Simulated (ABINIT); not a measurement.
# MoSe2 (P6_3/mmc): a self-consistent loop beyond G0W0, cycle by cycle

How far does self-consistency move the gap of MoSe2 (P6_3/mmc)?

Main program and level: ABINIT 10.8.3; PBE and many-body steps on it, plane waves.

Most raw output is cut from this account.

The database entry behind the starting cell has ideal inner coordinates that were not refined, so it need not match the best structure at ambient conditions.

### 1. Set-up

It takes space group P6_3/mmc (No. 194, hexagonal). Conventional cell: a = 3.288 Å, b = 3.288 Å, c = 12.900 Å, α = 90.00°, β = 90.00°, γ = 120.00°. Nearest to Mo lie 6 Se at 2.49 Å. Nearest to Se lie 3 Mo at 2.49 Å. Farther neighbours and most contacts between anions are not listed.

Structure file:

```cif
data_structure
_symmetry_space_group_name_H-M 'P6_3/mmc'
_symmetry_Int_Tables_number 194
_cell_length_a 3.2880
_cell_length_b 3.2880
_cell_length_c 12.9000
_cell_angle_alpha 90.000
_cell_angle_beta 90.000
_cell_angle_gamma 120.000
_cell_volume 120.78
loop_
_atom_site_label
_atom_site_type_symbol
_atom_site_symmetry_multiplicity
_atom_site_Wyckoff_symbol
_atom_site_fract_x
_atom_site_fract_y
_atom_site_fract_z
_atom_site_occupancy
Mo1 Mo 2 c 0.33333 0.66667 0.25000 1
Se1 Se 4 f 0.33333 0.66667 0.62500 1
```

The cell and positions come from the Crystallography Open Database and are kept as given unless a step says otherwise.

### 2. Empty states on the mesh, 3×3×1 mesh, 162 bands

This step: ABINIT 10.8.3; DFT, PBE, plane waves, norm-conserving pseudopotentials.

The sums over transitions need many empty states on a uniform mesh; this step solves for them.

Contents of run.abi:

```
acell 3*1.0 Angstrom
rprim 
  3.287999999975 0.000000000006 0.000000000000
  -1.643999999993 2.847491527619 0.000000000000
  0.000000000000 0.000000000000 12.900000000000
ntypat 2
znucl 42 34
natom 6
typat 1 1 2 2 2 2
xred 
  0.333333333333 0.666666666667 0.250000000000
  0.666666666667 0.333333333333 0.750000000000
  0.333333333333 0.666666666667 0.625000000000
  0.666666666667 0.333333333333 0.125000000000
  0.333333333333 0.666666666667 0.875000000000
  0.666666666667 0.333333333333 0.375000000000
pp_dirpath "pseudos"
pseudos "Mo.upf, Se.upf"
ecut 48
ngkpt 3 3 1
nshiftk 1
shiftk 0 0 0
kptopt 1
chksymbreak 0
iscf -2
irdden 1
istwfk *1
nband 162
nbdbuf 14
tolwfr 1e-09
nstep 60
prtvol 0
indata_prefix "in"
outdata_prefix "out"
tmpdata_prefix "tmp"
```

The run is started by

```sh
OMP_NUM_THREADS=1 mpirun -n 3 abinit run.abi > log
```

Run time: 1.7 min. Hardware: 3 MPI ranks of Arm Neoverse V1, shared host; peak memory 0.38 GiB; 5.1 min of CPU time.

Numbers from this step:

```yaml
gap: 0.8933 eV
k_of_the_valence_top: 0, 0, 0
k_of_the_conduction_bottom: 0.3333, 0.3333, 0
least_direct_gap: 1.376 eV
k_points_computed: 3
lowest_point_of_the_top_converged_band_above_the_valence_top: 36.73 eV
```

On this mesh the gap is 0.893 eV.

The density comes from a self-consistent run that is not shown.

### 3. Screening, 3×3×1 mesh, 148 bands, screening to 103.4 eV

The RPA dielectric matrix is built and inverted for each q.

This step: RPA screening on PBE, plane waves, norm-conserving pseudopotentials.

run.abi, as its differences from that of step 2:

```diff
@@ -24,10 +24,11 @@
 chksymbreak 0
-iscf -2
-irdden 1
 istwfk *1
-nband 162
-nbdbuf 14
-tolwfr 1e-09
-nstep 60
-prtvol 0
+occopt 1
+irdwfk 1
+optdriver 3
+nband 148
+ecuteps 3.8
+inclvkb 2
+awtr 1
+symchi 1
 indata_prefix "in"
```

The run is started by

```sh
OMP_NUM_THREADS=1 mpirun -n 4 abinit run.abi > log
```

Wall time 74 s (4 MPI ranks); peak memory 1.8 GiB; 4.9 min of CPU time.

Numbers from this step:

```yaml
eps_infinity_with_local_fields_on_this_mesh_along_the_program_s_q_direction: 18.73
the_same_without_local_fields: 21.01
plasma_frequency: 37.62 eV
plane_waves_in_the_screening_matrix: 291
```

Local fields lower ε∞ by 11 %. On a Γ-centred mesh this coarse the value itself is usually too large, while a short band sum pulls it down.

### 4. G0W0

The self-energy is evaluated for the states that the input lists, and the levels follow from it, in one-shot runs by the linearised quasiparticle equation.

This step: G0W0 on PBE, plane waves, norm-conserving pseudopotentials.

run.abi, as its differences from that of step 3:

```diff
@@ -27,8 +27,17 @@
 irdwfk 1
-optdriver 3
+optdriver 4
 nband 148
+gwcalctyp 0
+ecutsigx 48
+symsigma 1
+nkptgw 2
+kptgw 
+  0.0000000000 0.0000000000 0.0000000000
+  0.3333333333 0.3333333333 0.0000000000
+bdgw 
+  61 64
+  61 64
 ecuteps 3.8
-inclvkb 2
-awtr 1
-symchi 1
+irdscr 1
+ppmodel 1
 indata_prefix "in"
```

Wall time 13 s (4 MPI ranks); peak memory 1.5 GiB; 51 s of CPU time.

This step gave:

```yaml
g0w0_gap_on_the_points_computed: 1.468 eV
starting_gap_on_the_mesh: 0.8933 eV
k_of_the_valence_top: 0, 0, 0
k_of_the_conduction_bottom: 0.3333, 0.3333, 0
z_at_the_valence_top: 0.787
z_at_the_conduction_bottom: 0.781
least_direct_g0w0_gap_on_the_computed_points: 1.945 eV
```

The gap on the mesh goes from 0.89 eV to 1.47 eV, a correction of +0.57 eV.

### 5. evGW0, cycle 1

This step: evGW0 on PBE, plane waves, norm-conserving pseudopotentials.

run.abi, as its differences from that of step 4:

```diff
@@ -29,12 +29,14 @@
 nband 148
-gwcalctyp 0
+gwcalctyp 10
 ecutsigx 48
 symsigma 1
-nkptgw 2
+nkptgw 3
 kptgw 
   0.0000000000 0.0000000000 0.0000000000
+  0.3333333333 0.0000000000 0.0000000000
   0.3333333333 0.3333333333 0.0000000000
 bdgw 
-  61 64
-  61 64
+  49 68
+  49 68
+  49 68
 ecuteps 3.8
```

It took 65 s on 4 MPI ranks; peak memory 2.3 GiB.

Numbers from this step:

```
quasiparticle gap on the points computed              : 1.635 eV
gap of the density functional on the mesh             : 0.8933 eV
k of the valence top                                  : 0, 0, 0
k of the conduction bottom                            : 0.3333, 0.3333, 0
Z at the valence top                                  : 0.787
Z at the conduction bottom                            : 0.781
least direct quasiparticle gap on the computed points : 2.108 eV
```

Against G0W0 in ABINIT (3×3×1 mesh, 148 bands, screening to 103.4 eV, Godby-Needs plasmon pole), the gap moves by +0.167 eV. This first cycle still uses the starting levels; it takes the full correction, at all points of the mesh, and its linearised value is 1.468 eV.

### 6. evGW0, cycle 2

The corrected levels of the last cycle go back in.

run.abi, as its differences from that of step 5:

```diff
@@ -44,2 +44,3 @@
 ppmodel 1
+irdqps 1
 indata_prefix "in"
```

It took 65 s on 4 MPI ranks; peak memory 2.3 GiB.

This step gave:

```yaml
quasiparticle_gap_on_the_points_computed: 1.527 eV
gap_of_the_density_functional_on_the_mesh: 0.8933 eV
k_of_the_valence_top: 0, 0, 0
k_of_the_conduction_bottom: 0.3333, 0.3333, 0
least_direct_quasiparticle_gap_on_the_computed_points: 1.997 eV
```

Against the cycle before, the gap moves by −0.108 eV.

### 7. evGW0, cycle 3

run.abi is that of step 6.

Wall time 65 s (4 MPI ranks); peak memory 2.3 GiB.

Numbers from this step:

| Property | Result |
| --- | --- |
| quasiparticle gap on the points computed | 1.543 eV |
| gap of the density functional on the mesh | 0.8933 eV |
| k of the valence top | 0, 0, 0 |
| k of the conduction bottom | 0.3333, 0.3333, 0 |
| least direct quasiparticle gap on the computed points | 2.014 eV |

Against the cycle before, the gap moves by +0.016 eV.

### 8. evGW0, cycle 4

run.abi is that of step 7.

Run time: 64 s. Hardware: 4 MPI ranks; peak memory 2.3 GiB; 4.3 min of CPU time.

Numbers from this step:

| Quantity | Value |
| --- | --- |
| quasiparticle gap on the points computed | 1.540 eV |
| gap of the density functional on the mesh | 0.8933 eV |
| k of the valence top | 0, 0, 0 |
| k of the conduction bottom | 0.3333, 0.3333, 0 |
| least direct quasiparticle gap on the computed points | 2.010 eV |

Against the cycle before, the gap moves by −0.003 eV.

### 9. Screening, 3×3×1 mesh, 148 bands, screening to 103.4 eV

This step: RPA screening on PBE, plane waves, norm-conserving pseudopotentials.

run.abi, as its differences from that of step 8:

```diff
@@ -27,20 +27,13 @@
 irdwfk 1
-optdriver 4
+optdriver 3
 nband 148
+ecuteps 3.8
+inclvkb 2
+awtr 1
+symchi 1
 gwcalctyp 10
-ecutsigx 48
-symsigma 1
-nkptgw 3
-kptgw 
-  0.0000000000 0.0000000000 0.0000000000
-  0.3333333333 0.0000000000 0.0000000000
-  0.3333333333 0.3333333333 0.0000000000
-bdgw 
-  49 68
-  49 68
-  49 68
-ecuteps 3.8
-irdscr 1
-ppmodel 1
-irdqps 1
+mbpt_sciss 0.591 eV
+nqptdm 1
+qptdm 
+  0 0 0
 indata_prefix "in"
```

Elapsed: 58 s, on 4 MPI ranks; peak memory 1.8 GiB.

This step gave:

```yaml
eps_infinity_with_local_fields_on_this_mesh_along_the_program_s_q_direction: 15.43
the_same_without_local_fields: 16.97
plasma_frequency: 37.62 eV
plane_waves_in_the_screening_matrix: 291
```

This screening uses the functional's bands under a rigid shift, the mean opening of the cycle before.

### 10. Screening, 3×3×1 mesh, 148 bands, screening to 103.4 eV

This step: RPA screening on PBE from quasiparticle energies, plane waves, norm-conserving pseudopotentials.

run.abi, as its differences from that of step 9:

```diff
@@ -33,7 +33,8 @@
 symchi 1
+irdqps 1
 gwcalctyp 10
-mbpt_sciss 0.591 eV
-nqptdm 1
+nqptdm 2
 qptdm 
-  0 0 0
+  0.3333333333 0.0000000000 0.0000000000
+  0.3333333333 0.3333333333 0.0000000000
 indata_prefix "in"
```

Contents of mrgscr.stdin:

```
2
merged
q0_SCR
out_SCR
1
```

The run is started by

```sh
OMP_NUM_THREADS=1 mpirun -n 4 abinit run.abi > log; mrgscr < mrgscr.stdin
```

It took 23 s on 4 MPI ranks; peak memory 1.5 GiB.

This step gave:

- plasma frequency: 37.62 eV
- plane waves in the screening matrix: 291

This screening reads the quasiparticle levels of the cycle before.

### 11. evGW, cycle 1

This step: evGW on PBE, plane waves, norm-conserving pseudopotentials.

run.abi, as its differences from that of step 10:

```diff
@@ -27,14 +27,20 @@
 irdwfk 1
-optdriver 3
+optdriver 4
 nband 148
-ecuteps 3.8
-inclvkb 2
-awtr 1
-symchi 1
-irdqps 1
 gwcalctyp 10
-nqptdm 2
-qptdm 
+ecutsigx 48
+symsigma 1
+nkptgw 3
+kptgw 
+  0.0000000000 0.0000000000 0.0000000000
   0.3333333333 0.0000000000 0.0000000000
   0.3333333333 0.3333333333 0.0000000000
+bdgw 
+  49 68
+  49 68
+  49 68
+ecuteps 3.8
+irdscr 1
+ppmodel 1
+irdqps 1
 indata_prefix "in"
```

The run is started by

```sh
OMP_NUM_THREADS=1 mpirun -n 4 abinit run.abi > log
```

Run time: 64 s. Hardware: 4 MPI ranks; peak memory 2.3 GiB; 4.3 min of CPU time.

Numbers from this step:

* quasiparticle gap on the points computed: 1.607 eV
* gap of the density functional on the mesh: 0.8933 eV
* k of the valence top: 0, 0, 0
* k of the conduction bottom: 0.3333, 0.3333, 0
* least direct quasiparticle gap on the computed points: 2.082 eV

Against G0W0 in ABINIT (3×3×1 mesh, 148 bands, screening to 103.4 eV, Godby-Needs plasmon pole), the gap moves by +0.139 eV.

### 12. Screening, 3×3×1 mesh, 148 bands, screening to 103.4 eV

This step: RPA screening on PBE, plane waves, norm-conserving pseudopotentials.

run.abi, as its differences from that of step 11:

```diff
@@ -27,20 +27,13 @@
 irdwfk 1
-optdriver 4
+optdriver 3
 nband 148
+ecuteps 3.8
+inclvkb 2
+awtr 1
+symchi 1
 gwcalctyp 10
-ecutsigx 48
-symsigma 1
-nkptgw 3
-kptgw 
-  0.0000000000 0.0000000000 0.0000000000
-  0.3333333333 0.0000000000 0.0000000000
-  0.3333333333 0.3333333333 0.0000000000
-bdgw 
-  49 68
-  49 68
-  49 68
-ecuteps 3.8
-irdscr 1
-ppmodel 1
-irdqps 1
+mbpt_sciss 0.668 eV
+nqptdm 1
+qptdm 
+  0 0 0
 indata_prefix "in"
```

Run time: 57 s. Hardware: 4 MPI ranks; peak memory 1.8 GiB.

Numbers from this step:

| Property | Result |
| --- | --- |
| ε∞ with local fields, on this mesh, along the program's q direction | 15.11 |
| the same without local fields | 16.59 |
| plasma frequency | 37.62 eV |
| plane waves in the screening matrix | 291 |

This screening uses the functional's bands under a rigid shift, the mean opening of the cycle before.

### 13. Screening, 3×3×1 mesh, 148 bands, screening to 103.4 eV

This step: RPA screening on PBE from quasiparticle energies, plane waves, norm-conserving pseudopotentials.

run.abi, as its differences from that of step 12:

```diff
@@ -33,7 +33,8 @@
 symchi 1
+irdqps 1
 gwcalctyp 10
-mbpt_sciss 0.668 eV
-nqptdm 1
+nqptdm 2
 qptdm 
-  0 0 0
+  0.3333333333 0.0000000000 0.0000000000
+  0.3333333333 0.3333333333 0.0000000000
 indata_prefix "in"
```

mrgscr.stdin is that of step 10.

The run is started by

```sh
OMP_NUM_THREADS=1 mpirun -n 4 abinit run.abi > log; mrgscr < mrgscr.stdin
```

Wall time 23 s (4 MPI ranks); peak memory 1.5 GiB.

Numbers from this step:

```yaml
plasma_frequency: 37.62 eV
plane_waves_in_the_screening_matrix: 291
```

This screening reads the quasiparticle levels of the cycle before.

### 14. evGW, cycle 2

This step: evGW on PBE, plane waves, norm-conserving pseudopotentials.

run.abi, as its differences from that of step 13:

```diff
@@ -27,14 +27,20 @@
 irdwfk 1
-optdriver 3
+optdriver 4
 nband 148
-ecuteps 3.8
-inclvkb 2
-awtr 1
-symchi 1
-irdqps 1
 gwcalctyp 10
-nqptdm 2
-qptdm 
+ecutsigx 48
+symsigma 1
+nkptgw 3
+kptgw 
+  0.0000000000 0.0000000000 0.0000000000
   0.3333333333 0.0000000000 0.0000000000
   0.3333333333 0.3333333333 0.0000000000
+bdgw 
+  49 68
+  49 68
+  49 68
+ecuteps 3.8
+irdscr 1
+ppmodel 1
+irdqps 1
 indata_prefix "in"
```

The run is started by

```sh
OMP_NUM_THREADS=1 mpirun -n 4 abinit run.abi > log
```

It took 64 s on 4 MPI ranks; peak memory 2.3 GiB; 4.2 min of CPU time.

This step gave:

```
quasiparticle gap on the points computed              : 1.606 eV
gap of the density functional on the mesh             : 0.8933 eV
k of the valence top                                  : 0, 0, 0
k of the conduction bottom                            : 0.3333, 0.3333, 0
least direct quasiparticle gap on the computed points : 2.081 eV
```

Against the cycle before, the gap moves by −0.001 eV.

### 15. The runs together

Times are wall times on 4 MPI ranks of Arm Neoverse V1, shared host, good to a factor of about two. A run's time includes the screening step that it read.

| run | mesh | bands | screening cutoff (eV) | DFT gap (eV) | gap on the mesh (eV) | direct (eV) | ε∞ used | time |
| --- | --- | --- | --- | --- | --- | --- | --- | --- |
| G0W0 | 3×3×1 | 148 | 103.4 | 0.893 | 1.468 | 1.945 | 18.73 | 87 s |
| evGW0, cycle 1 | 3×3×1 | 148 | 103.4 | 0.893 | 1.635 | 2.108 | 18.73 | 2.3 min |
| evGW0, cycle 2 | 3×3×1 | 148 | 103.4 | 0.893 | 1.527 | 1.997 | 18.73 | 2.3 min |
| evGW0, cycle 3 | 3×3×1 | 148 | 103.4 | 0.893 | 1.543 | 2.014 | 18.73 | 2.3 min |
| evGW0, cycle 4 | 3×3×1 | 148 | 103.4 | 0.893 | 1.540 | 2.010 | 18.73 | 2.3 min |
| evGW, cycle 1 | 3×3×1 | 148 | 103.4 | 0.893 | 1.607 | 2.082 | 15.43 | 2.4 min |
| evGW, cycle 2 | 3×3×1 | 148 | 103.4 | 0.893 | 1.606 | 2.081 | 15.11 | 2.4 min |

### 16. Summary of results

```json
{"G0W0": "1.468 eV", "evGW0, cycle 1": "1.635 eV", "evGW0, cycle 2": "1.527 eV", "evGW0, cycle 3": "1.543 eV", "evGW0, cycle 4": "1.540 eV", "evGW, cycle 1": "1.607 eV", "evGW, cycle 2": "1.606 eV", "known limits": "not at the basis limit; no spin-orbit coupling; coarse k mesh"}
```

Only the bands that the input lists are updated; the others, empty or deep, keep the functional's energies or take a rigid shift. The evGW loop starts from the last levels of evGW0, so its cycles and time come on top of those. evGW0 ends at 1.54 eV, +0.07 eV from G0W0, after 4 cycles that took 4.3 min beside the first screening; the last moved the gap by 0.003 eV. evGW ends at 1.61 eV, +0.14 eV from G0W0, after 2 cycles that took 4.8 min beside the first screening; the last moved the gap by 0.001 eV. The first cycle of evGW0 takes the full correction, without the factor Z, so it overshoots the one-shot value. Bands and cutoff are finite, so the gap is not at the basis limit. The miss can reach some tenths of an eV and take either sign; the mesh is an error of its own. In the G0W0 runs levels were corrected at 2 k points alone, so a gap called «on the mesh» is the least over those, and an edge elsewhere would be missed. The 3×3×1 mesh is coarse for this cell, which bears on the long-range parts of exchange and screening. In the updated screening the q = 0 part is built from Kohn-Sham bands under a rigid shift, the other q from the quasiparticle levels. The many-body steps are scalar-relativistic: spin-orbit coupling is not in them.

[Paths, hosts, dates, memory and timing lines, banners, echoed tables and standing remarks are left out of the program output.]

[Logs are printed without paths, hosts, clocks, repeated set-up lines and the standing remarks that a program may print on its own settings, such as how far it seeks lower states.]

[Runs of the session that timed out or met a known fault of the program may be left out.]

[Hosts, paths, dates, database ids (printed as entryN), source tags and the programs' standing remarks are cut or masked in the printed files.]

[G0W0 gaps are taken among the corrected bands and points alone; a level outside them can change the order at an edge.]

[Where the unnamed code stands beside ABINIT at settings called matched, ABINIT's density can come from a denser mesh and the files from another edition; pairs whose starting gaps differed by over 0.03 eV were left out, so agreement reads better than it is.]
